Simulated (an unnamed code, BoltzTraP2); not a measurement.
# Carriers in SrGaSnH

Aim: where do the bands of SrGaSnH have their extrema, how heavy are electrons and holes, and what Seebeck coefficient follows?

Main program and level: unnamed code; DFT LDA, scalar-relativistic, plane waves, PAW.

This is a report of a sequence of runs, with most program output left out.

## Step 1: Set-up

It takes space group P3m1 (No. 156, trigonal). The conventional cell has a = 4.483 Å, b = 4.483 Å, c = 5.191 Å, α = 90.00°, β = 90.00°, γ = 120.00°. Nearest to Sr lie 3 H at 2.61 Å. Nearest to Ga lie 1 H at 1.74 Å and 3 Sn at 2.70 Å. Sn has 3 Ga at 2.70 Å nearest. Nearest to H lie 1 Ga at 1.74 Å and 3 Sr at 2.61 Å. Farther neighbours are not listed.

As a file:

```cif
data_structure
_symmetry_space_group_name_H-M 'P3m1'
_symmetry_Int_Tables_number 156
_cell_length_a 4.4829
_cell_length_b 4.4829
_cell_length_c 5.1912
_cell_angle_alpha 90.000
_cell_angle_beta 90.000
_cell_angle_gamma 120.000
_cell_volume 90.35
loop_
_atom_site_label
_atom_site_type_symbol
_atom_site_symmetry_multiplicity
_atom_site_Wyckoff_symbol
_atom_site_fract_x
_atom_site_fract_y
_atom_site_fract_z
_atom_site_occupancy
Sr1 Sr 1 a 0.00000 0.00000 0.00000 1
Ga1 Ga 1 c 0.66667 0.33333 0.60060 1
Sn1 Sn 1 b 0.33333 0.66667 0.45210 1
H1 H 1 c 0.66667 0.33333 0.93660 1
```

## Step 2: A first look on a coarse mesh

A cheap first run: it tells metal from semiconductor and sets the mesh and the occupations of what follows.

Input file input.yaml:

```yaml
crystal:
  lattice:
    - [4.4829, 0.0, 0.0]
    - [-2.24145, 3.882305, 0.0]
    - [0.0, 0.0, 5.1912]
  atoms:
    - { symbol: Sr, position: [0.0, 0.0, 0.0] }
    - { symbol: Ga, position: [0.666667, 0.333333, 0.6006] }
    - { symbol: Sn, position: [0.333333, 0.666667, 0.4521] }
    - { symbol: H, position: [0.666667, 0.333333, 0.9366] }
kpoints:
  mp_grid: { grid: [6, 6, 4] }
hamiltonian:
  xc: lda
scf:
  occupations: { method: gaussian, width: 0.1 }
output:
  forces: true
  stress: true
  eigenvalues: true
```

Run with:

```sh
$ dft run input.yaml --threads 2 --pin off --max-ram 5120MiB --backend cpu --events-out ev --progress --plain --runs-dir out
```

It took 2.3 s on 2 threads of Intel Xeon 6975P-C (Granite Rapids), shared host; peak memory 0.41 GiB; 3.5 s of CPU time.

A gap read on the k-mesh alone can miss the band edges.

This step gave:

* free energy: -13048.4614 eV
* energy at zero smearing: -13048.4613 eV
* pressure: -3.988 GPa
* energy per atom: -3262.1153 eV
* volume per atom: 22.59 Å³
* VBM k: 0, 0, -0.5
* CBM k: 0, 0, -0.5
* gap on the ground-state mesh: 0.2437 eV
* direct gap on the ground-state mesh: 0.2437 eV

Force by atom:

```tsv
atom	x (eV/Å)	y (eV/Å)	z (eV/Å)	size
Sr1	0.0000	0.0000	-0.0491	0.0491
Ga2	0.0000	0.0000	0.0276	0.0276
Sn3	0.0000	0.0000	0.0899	0.0899
H4	0.0000	0.0000	-0.0684	0.0684
```

The cell starts stretched (-4.0 GPa), and the mesh shows a gap of 0.24 eV.

## Step 3: Relaxing the structure, smearing width 0.01 eV

Gaps and masses hang on the geometry, which is therefore relaxed at this level first.

input.yaml, the sections that differ from step 2:

```yaml
kpoints:
  mp_grid: { grid: [9, 9, 8] }
scf:
  occupations: { method: gaussian, width: 0.01 }
relax:
  adjacent_minimum: "off"
  f_tol: 0.005
  max_steps: 80
  cell: { stress_tol: 0.05 }
# crystal, hamiltonian, output: as in step 2
```

It took 40 s on 2 threads; peak memory 0.54 GiB; 79 s of CPU time.

Relaxation path:

```tsv
step	energy less that of the first step (eV)	largest force component (eV/Å)	pressure (GPa)	volume (Å³)
1	0.0000	0.0945	-3.95	90.35
2	-0.0831	0.3551	1.50	79.71
3	-0.0793	0.4816	0.61	81.46
4	-0.1109	0.0658	-0.33	82.26
5	-0.1116	0.0505	-0.09	81.87
6	-0.1121	0.0333	0.04	81.65
7	-0.1124	0.0133	0.05	81.62
8	-0.1124	0.0038	0.01	81.70
9*	-0.1109	0.0033	0.00	81.70
```

Relaxation steps marked * repeat the geometry before them on a plane-wave basis chosen anew for their cell, so energy and pressure can jump there. Relaxation step 3 was tried and not accepted.

The run keeps the 6 symmetry operations that it works with, so distortions that break them were not tested.

```tsv
conventional cell, symmetrised	before	after	change
a (Å)	4.483	4.373	-2.5 %
b (Å)	4.483	4.373	-2.5 %
c (Å)	5.191	4.933	-5.0 %
volume (Å³/atom)	22.59	20.43	-9.6 %
```

The atoms that moved most (Å, as changes of fractional coordinates times the final cell):

```tsv
atom	dx	dy	dz	length
H4	0.000	0.000	0.044	0.044
Sn3	0.000	0.000	-0.019	0.019
Ga2	0.000	0.000	-0.015	0.015
Sr1	0.000	0.000	-0.010	0.010
```

Final coordinates:

```cif
data_structure
_symmetry_space_group_name_H-M 'P 1'
_symmetry_Int_Tables_number 1
_cell_length_a 4.3730
_cell_length_b 4.3730
_cell_length_c 4.9335
_cell_angle_alpha 90.000
_cell_angle_beta 90.000
_cell_angle_gamma 120.000
_cell_volume 81.70
loop_
_atom_site_label
_atom_site_type_symbol
_atom_site_fract_x
_atom_site_fract_y
_atom_site_fract_z
_atom_site_occupancy
Sr1 Sr 0.00000 0.00000 0.99790 1
Ga2 Ga 0.66667 0.33333 0.59760 1
Sn3 Sn 0.33333 0.66667 0.44831 1
H4 H 0.66667 0.33333 0.94549 1
```

Numbers from this step:

- free energy: -13048.5877 eV
- pressure: 0.003516 GPa
- energy per atom: -3262.1469 eV
- volume per atom: 20.43 Å³
- CBM k: 0, 0.4444, -0.125
- gap on the ground-state mesh: 0.4764 eV
- direct gap on the ground-state mesh: 0.6854 eV

The relaxation ends with a largest force component of 0.0033 eV/Å and a pressure of 0.00 GPa.

## Step 4: Relaxation, smearing width 0.02 eV

This relaxation starts from the cell in which the run before ended, with a plane-wave basis chosen for that cell.

input.yaml, the sections that differ from step 3:

```yaml
crystal:
  lattice:
    - [4.3729560412, 0.0, 0.0]
    - [-2.1864780206, 3.7870910213, 0.0]
    - [0.0, 0.0, 4.9334907929]
  atoms:
    - { symbol: Sr, position: [0.0, 0.0, -0.0021026737] }
    - { symbol: Ga, position: [0.6666666667, 0.3333333333, 0.5976009285] }
    - { symbol: Sn, position: [0.3333333333, 0.6666666667, 0.44830821] }
    - { symbol: H, position: [0.6666666667, 0.3333333333, 0.9454935352] }
scf:
  occupations: { method: gaussian, width: 0.02 }
output:
  forces: true
  stress: true
  eigenvalues: true
  write_density: true
  write_potential: true
  elf: true
  volumetric_format: npy
# kpoints, hamiltonian, relax: as in step 3
```

It took 9.5 s on 2 threads; peak memory 0.5 GiB; 19 s of CPU time.

Little changed from the start: no atom moved by 0.005 Å and no cell edge by 0.1 %.

## Step 5: Tight relaxation

The runs that follow take small differences, which need a base closer to rest than an ordinary relaxation gives.

input.yaml, the sections that differ from step 4:

```yaml
scf:
  occupations: { method: fixed }
output:
  forces: true
  stress: true
  eigenvalues: true
relax:
  adjacent_minimum: "off"
  f_tol: 0.001
  max_steps: 60
  cell: { stress_tol: 0.01 }
# crystal, kpoints, hamiltonian: as in step 4
```

Elapsed: 22 s, on 2 threads; peak memory 0.51 GiB.

Little changed from the start: no atom moved by 0.005 Å and no cell edge by 0.1 %.

Numbers from this step:

```
pressure                     : 0.002145 GPa
gap on the ground-state mesh : 0.4763 eV
```

## Step 6: Band mesh and path

A mesh of 18×18×12 points at fixed density shows where the extrema lie and feeds the interpolation.

Input file input.yaml:

```yaml
crystal:
  lattice:
    - [4.3728923778, 0.0, 0.0]
    - [-2.1864461889, 3.7870358872, 0.0]
    - [0.0, 0.0, 4.933835676]
  atoms:
    - { symbol: Sr, position: [0.0, 0.0, -0.0020546998] }
    - { symbol: Ga, position: [0.6666666667, 0.3333333333, 0.5975381845] }
    - { symbol: Sn, position: [0.3333333333, 0.6666666667, 0.4483448277] }
    - { symbol: H, position: [0.6666666667, 0.3333333333, 0.9454716876] }
kpoints:
  mp_grid: { grid: [9, 9, 8] }
  band_path:
    path:
      - [[0.0, 0.0, 0.0], [0.5, 0.0, 0.0], [0.33333333, 0.33333333, 0.0], [0.0, 0.0, 0.0], [0.0, 0.0, 0.5], [0.5, 0.0, 0.5], [0.33333333, 0.33333333, 0.5], [0.0, 0.0, 0.5]]
      - [[0.5, 0.0, 0.5], [0.5, 0.0, 0.0]]
      - [[0.33333333, 0.33333333, 0.5], [0.33333333, 0.33333333, 0.0]]
    npoints: 8
hamiltonian:
  xc: lda
scf:
  occupations: { method: gaussian, width: 0.01 }
  n_extra_bands: 10
output:
  eigenvalues: true
  boltztrap: { nscf_kmesh: [18, 18, 12] }
checkpoint:
  read: start.run
  write: ck
  compress: false
  write_wavefunctions: false
  write_every: 100000
```

The job ended after 20 s (2 threads; peak memory 0.73 GiB; 40 s of CPU time).

The electronic bands at the labelled points (eV, zero at the Fermi level of the run; v1 is the highest filled band, c1 the lowest empty one):

```tsv
point	v3	v2	v1	c1	c2	c3	c4
Γ	-2.11	-0.98	-0.98	0.56	2.85	2.85	3.21
halfway	-2.99	-1.68	-1.48	0.69	2.39	2.62	2.76
M	-3.61	-1.90	-1.30	0.25	1.31	2.44	2.59
halfway	-3.73	-2.86	-1.23	0.60	1.69	2.75	3.71
K	-4.14	-3.14	-1.15	0.24	2.33	3.08	4.68
halfway	-3.00	-2.29	-1.58	1.49	1.92	2.27	3.11
Γ	-2.11	-0.98	-0.98	0.56	2.85	2.85	3.21
halfway	-1.32	-0.69	-0.69	0.87	1.77	1.77	3.00
A	-0.38	-0.24	-0.24	0.45	1.08	1.08	2.29
halfway	-3.65	-1.62	-1.60	1.10	2.46	2.61	3.89
L	-4.75	-2.28	-2.23	1.11	2.62	3.94	4.22
halfway	-4.69	-2.90	-2.05	2.05	2.23	3.90	4.03
H	-4.62	-3.32	-1.88	1.49	3.58	3.60	4.18
halfway	-3.97	-2.25	-1.62	1.67	2.63	2.93	3.42
A	-0.38	-0.24	-0.24	0.45	1.08	1.08	2.29
jump to L	-4.75	-2.28	-2.23	1.11	2.62	3.94	4.22
halfway	-4.20	-2.10	-1.72	0.39	2.02	3.23	3.80
M	-3.61	-1.90	-1.30	0.25	1.31	2.44	2.59
jump to H	-4.62	-3.32	-1.88	1.49	3.58	3.60	4.18
halfway	-4.00	-3.77	-1.57	1.85	2.60	3.26	3.71
K	-4.14	-3.14	-1.15	0.24	2.33	3.08	4.68
```

On this path the gap is indirect, 0.48 eV, with the valence top at A and the conduction bottom at K. The least direct gap is 0.69 eV.

## Step 7: Locating the extrema

An extremum need not lie on a mesh point. Small steps around each candidate give slope and curvature, and a Newton step moves towards the true extremum.

input.yaml, the sections that differ from step 6:

```yaml
kpoints:
  mp_grid: { grid: [9, 9, 8] }
output:
  eigenvalues: true
  eigenstates:
    kpoints:
      - [0.0, 0.444444444, -0.166666667]
      - [0.032075015, 0.428406937, -0.166666667]
      - [0.0, 0.472222222, -0.166666667]
      - [0.0, 0.444444444, -0.130477152]
      - [0.022680461, 0.452746069, -0.166666667]
      - [0.022680461, 0.413462359, -0.166666667]
      - [0.022680461, 0.433104214, -0.141076815]
      - [0.022680461, 0.433104214, -0.192256518]
      - [0.0, 0.464086299, -0.141076815]
      - [0.0, 0.464086299, -0.192256518]
      - [-0.032075015, 0.460481952, -0.166666667]
      - [0.0, 0.416666667, -0.166666667]
      - [0.0, 0.444444444, -0.202856181]
      - [-0.022680461, 0.43614282, -0.166666667]
      - [-0.022680461, 0.47542653, -0.166666667]
      - [-0.022680461, 0.455784675, -0.192256518]
      - [-0.022680461, 0.455784675, -0.141076815]
      - [0.0, 0.424802589, -0.192256518]
      - [0.0, 0.424802589, -0.141076815]
# crystal, hamiltonian, scf, checkpoint: as in step 6
```

Wall time 5 s (2 threads); peak memory 0.49 GiB; 9.8 s of CPU time.

## Step 8: Locating the extrema

input.yaml, the sections that differ from step 7:

```yaml
output:
  eigenvalues: true
  eigenstates:
    kpoints:
      - [0.0, 0.433850247, -0.164630247]
      - [0.010691672, 0.428504412, -0.164630247]
      - [0.0, 0.443109507, -0.164630247]
      - [0.0, 0.433850247, -0.152567075]
      - [0.007560154, 0.436617456, -0.164630247]
      - [0.007560154, 0.423522886, -0.164630247]
      - [0.007560154, 0.430070171, -0.156100296]
      - [0.007560154, 0.430070171, -0.173160197]
      - [0.0, 0.440397532, -0.156100296]
      - [0.0, 0.440397532, -0.173160197]
      - [-0.010691672, 0.439196083, -0.164630247]
      - [0.0, 0.424590988, -0.164630247]
      - [0.0, 0.433850247, -0.176693418]
      - [-0.007560154, 0.431083039, -0.164630247]
      - [-0.007560154, 0.444177609, -0.164630247]
      - [-0.007560154, 0.437630324, -0.173160197]
      - [-0.007560154, 0.437630324, -0.156100296]
      - [0.0, 0.427302962, -0.173160197]
      - [0.0, 0.427302962, -0.156100296]
# crystal, kpoints, hamiltonian, scf, checkpoint: as in step 7
```

Wall time 5 s (2 threads); peak memory 0.5 GiB; 9.7 s of CPU time.

## Step 9: Curvature at the band edges

The curvature is taken from levels at small steps around each extremum, in 13 directions and at two step lengths.

input.yaml, the sections that differ from step 8:

```yaml
output:
  eigenvalues: true
  eigenstates:
    kpoints:
      - [0.0, 0.433210575, -0.167816109]
      - [0.00556774, 0.430426705, -0.167816109]
      - [0.0, 0.438032379, -0.167816109]
      - [0.0, 0.433210575, -0.161534154]
      - [0.003936986, 0.434651612, -0.167816109]
      - [0.003936986, 0.427832551, -0.167816109]
      - [0.003936986, 0.431242082, -0.163374096]
      - [0.003936986, 0.431242082, -0.172258122]
      [... 204 more points cut here ...]
# crystal, kpoints, hamiltonian, scf, checkpoint: as in step 8
```

Elapsed: 12 s, on 2 threads; peak memory 0.58 GiB.

This step gave:

- gap: 0.4629 eV
- least direct gap at the extrema: 0.6854 eV

Principal masses from central differences at 0.008 and 0.03 1/Å; none where several bands meet, where no mass tensor could be fitted or where the gap at the point is too small for a parabola. Band extrema:

```tsv
band	point	k1	k2	k3	valleys in the zone	degeneracy	E - E_VBM (eV)	direct gap there (eV)	m1 (m_e)	m2 (m_e)	m3 (m_e)	DOS mass of one valley (m_e)	conductivity mass (m_e)	non-parabolicity (1/eV)
conduction	(0,0.43,-0.17)	0	0.4332	-0.1678	6	1	0.4629	1.52	0.0842	0.486	0.639	0.297	0.194	0.74
conduction	K	0.3333	0.3333	0	2	1	0.4777	1.387	0.175	0.459	0.46	0.333	0.298	-
conduction	A	0	0	-0.5	1	1	0.6854	0.6854	0.0335	0.0335	0.193	0.0601	0.0462	2
valence	A	0	0	-0.5	1	2	0	0.6854	-	-	-	-	-	-
```

Cartesian directions of the cell. Directional masses, by row:

```tsv
band	point	branch from the edge	offset from the edge (eV)	m along 100 (m_e)	m along 010 (m_e)	m along 001 (m_e)	m along 110 (m_e)	m along 101 (m_e)	m along 011 (m_e)	m along 111 (m_e)
conduction	(0,0.43,-0.17)	1	0	0.0843	0.487	0.645	0.144	0.149	0.559	0.194
conduction	K	1	0	0.461	0.463	0.176	0.462	0.254	0.253	0.298
conduction	A	1	0	0.0335	0.0335	0.196	0.0335	0.057	0.0571	0.0461
valence	A	1	0	0.172	0.172	0.472	0.172	0.259	0.37	0.185
valence	A	2	0	0.0307	0.0307	0.472	0.0307	0.0572	0.0538	0.0461
```

The refined gap is 0.463 eV, 13 meV under the value on the ground-state mesh, which misses an extremum.

(Continued in part 2 of 2.)

[Launcher and loader lines and one remark on files are left out of these logs.]

[Logs are printed without paths, hosts, clocks, repeated set-up lines and the standing remarks that a program may print on its own settings, such as how far it seeks lower states.]

[Hosts, paths, dates, database ids (printed as entryN), source tags and the programs' standing remarks are cut or masked in the printed files.]
